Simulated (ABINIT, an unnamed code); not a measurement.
Two runs on AlGa3N4 (P-43m).

```cif
data_structure
_symmetry_space_group_name_H-M 'P 1'
_symmetry_Int_Tables_number 1
_cell_length_a 4.4717
_cell_length_b 4.4717
_cell_length_c 4.4717
_cell_angle_alpha 90.000
_cell_angle_beta 90.000
_cell_angle_gamma 90.000
_cell_volume 89.42
loop_
_atom_site_label
_atom_site_type_symbol
_atom_site_fract_x
_atom_site_fract_y
_atom_site_fract_z
_atom_site_occupancy
Al1 Al 0.00000 0.00000 0.00000 1
Ga2 Ga 0.50000 0.50000 0.00000 1
Ga3 Ga 0.50000 0.00000 0.50000 1
Ga4 Ga 0.00000 0.50000 0.50000 1
N5 N 0.75571 0.75571 0.24429 1
N6 N 0.75571 0.24429 0.75571 1
N7 N 0.24429 0.75571 0.75571 1
N8 N 0.24429 0.24429 0.24429 1
```

The cell and positions are those that the Materials Project relaxed with its own functionals (PBE, PBE+U or r2SCAN), kept fixed.

The first (ABINIT, G0W0 on PBEsol, norm-conserving files, 2×2×2 mesh, 102 bands, screening to 114.3 eV, Godby-Needs plasmon pole) moved the gap on the mesh from 2.30 eV to 3.24 eV.

**Question.** What gap does the second give (ABINIT, G0W0 on PBEsol, norm-conserving files, 2×2×2 mesh, 188 bands, screening to 176.9 eV, Godby-Needs plasmon pole)?

3.23 eV, that is −0.01 eV from the first. More bands and a higher cutoff deepen the correlation part, unequally for the two edges.

In the G0W0 run levels were corrected at 1 k point alone, so a gap called «on the mesh» is the least over those, and an edge elsewhere would be missed.

The 2×2×2 mesh is coarse for this cell, which bears on the long-range parts of exchange and screening.

Measured cost of this study's runs, whether or not they are used above (ABINIT, PBEsol, AlGa3N4, 8 atoms, cutoff 45 Ha), all on 4 MPI ranks of Intel Xeon Platinum 8259CL at 2.50GHz (Skylake/Cascade Lake), shared host:

| run | k-mesh | bands | screening cutoff | frequencies | wall time |
| --- | --- | --- | --- | --- | --- |
| SCF | 6×6×6 | – | – | – | 4.5 min |
| states at fixed density | 2×2×2 | 206 | – | – | 3.2 min |
| screening | 2×2×2 | 102 | 4.2 Ha | plasmon pole | 57 s |
| G0W0 self-energy | 2×2×2 | 102 | 4.2 Ha | plasmon pole | 14 s |
| screening | 2×2×2 | 188 | 6.5 Ha | plasmon pole | 2.4 min |
| G0W0 self-energy | 2×2×2 | 188 | 6.5 Ha | plasmon pole | 33 s |

Each time is that of one step. Some steps read the files of earlier runs, which need not all be listed here.

[Paths, hosts, dates, memory and timing lines, banners, echoed tables and standing remarks are left out of the program output.]

[Logs are printed without paths, hosts, clocks, repeated set-up lines and the standing remarks that a program may print on its own settings, such as how far it seeks lower states.]

[Runs of the session that timed out or met a known fault of the program may be left out.]

[Hosts, paths, dates, database ids (printed as entryN), source tags and the programs' standing remarks are cut or masked in the printed files.]

[G0W0 gaps are taken among the corrected bands and points alone; a level outside them can change the order at an edge.]

[Where the unnamed code stands beside ABINIT at settings called matched, ABINIT's density can come from a denser mesh and the files from another edition; pairs whose starting gaps differed by over 0.03 eV were left out, so agreement reads better than it is.]
